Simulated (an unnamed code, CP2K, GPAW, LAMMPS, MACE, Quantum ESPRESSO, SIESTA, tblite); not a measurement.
## Amorphous 29Ga2O3-71GeO2 (mol %) (86 atoms): runs against a plane-wave reference

Density of this cell: 3.71 g/cm³. The cell holds 86 atoms: 14 Ga, 17 Ge and 55 O. Its edges and angles: a = 11.142 Å, b = 11.142 Å, c = 11.142 Å, α = 90.0°, β = 90.0°, γ = 90.0°. 86 atoms (14 Fe, 17 Ge, 55 O) placed at random at 3.54 g/cm³, melted at 5000 K for 10 ps at fixed volume with the Morse and Coulomb pair potential with partial charges (Pedone, Malavasi, Menziani, Cormack and Segre, J. Phys. Chem. B 110, 11780 (2006)). Quenched from 5000 K to 300 K at 100 K/ps and fixed volume, held 5 ps, then minimised at fixed cell. Then Fe was replaced by Ga and the cell scaled by 1.006 (the potential has no terms for the new elements, so the cell is a start for a DFT relaxation).

Geometry: as built.

The reference, a calculation:

```
method                                           : Kohn-Sham DFT, PBE, SSSP efficiency 1.3.0 pseudopotentials, plane waves (Quantum ESPRESSO 7.5); sssp-pbe-1.3.0-efficiency, cutoffs 60/480 Ry, Γ point
r.m.s. force component                           : 0.8602 eV/Å
longest force                                    : 2.612 eV/Å
pressure                                         : -2.82 GPa
gap (highest filled to lowest empty level) : 1.096 eV
time                                             : 7.6 min on 4 MPI ranks of Arm Neoverse V2, shared host
CPU time                                         : 30 min
```

Runs, in no order:
A. CP2K PBE, DZVP-MOLOPT-SR, 800/50 Ry, diagonalisation: Kohn-Sham DFT, PBE, GTH-PBE pseudopotentials, Gaussian and plane waves, DZVP-MOLOPT-SR-GTH, diagonalisation
B. MACE MP-0b2 small potential: machine-learned interatomic potential MACE MP-0b2 small, trained on PBE(+U) plane-wave data
C. GPAW revPBE, LCAO dzp, h 0.18 Å: Kohn-Sham DFT, revPBE, PAW, atomic orbitals (dzp)
D. CP2K PBE, DZVP-MOLOPT-SR, 280/50 Ry, diagonalisation: Kohn-Sham DFT, PBE, GTH-PBE pseudopotentials, Gaussian and plane waves, DZVP-MOLOPT-SR-GTH, diagonalisation
E. SIESTA PBE, TZP, shift 0.01 Ry, mesh 500 Ry: Kohn-Sham DFT, PBE, PseudoDojo 0.4.1 norm-conserving pseudopotentials (converted to PSML), numerical atomic orbitals (TZP), diagonalisation

**Question.** Rank the runs by how far their forces lie from the reference's, least first.

A, B, E, C, D.

```tsv
run	Δ force, r.m.s. (meV/Å)	share of r.m.s. force (%)
A. CP2K PBE, DZVP-MOLOPT-SR, 800/50 Ry, diagonalisation	60.0	6.97
B. MACE MP-0b2 small potential	126	14.6
E. SIESTA PBE, TZP, shift 0.01 Ry, mesh 500 Ry	261	30.3
C. GPAW revPBE, LCAO dzp, h 0.18 Å	396	46.1
D. CP2K PBE, DZVP-MOLOPT-SR, 280/50 Ry, diagonalisation	1139	132
```

Machine-learned potentials mimic data converged in k, so the reference's own k-point error enters their differences. The network of bonds at the start is that of the classical potential that made the cell, and needn't be the one that DFT or experiment would give. The electronic-structure runs sample only Γ, in a cell whose shortest periodic width is 11 Å.

[Logs are printed without paths, hosts, clocks, repeated set-up lines and the standing remarks that a program may print on its own settings, such as how far it seeks lower states.]

[Hosts, paths, dates, database ids (printed as entryN), source tags and the programs' standing remarks are cut or masked in the printed files.]
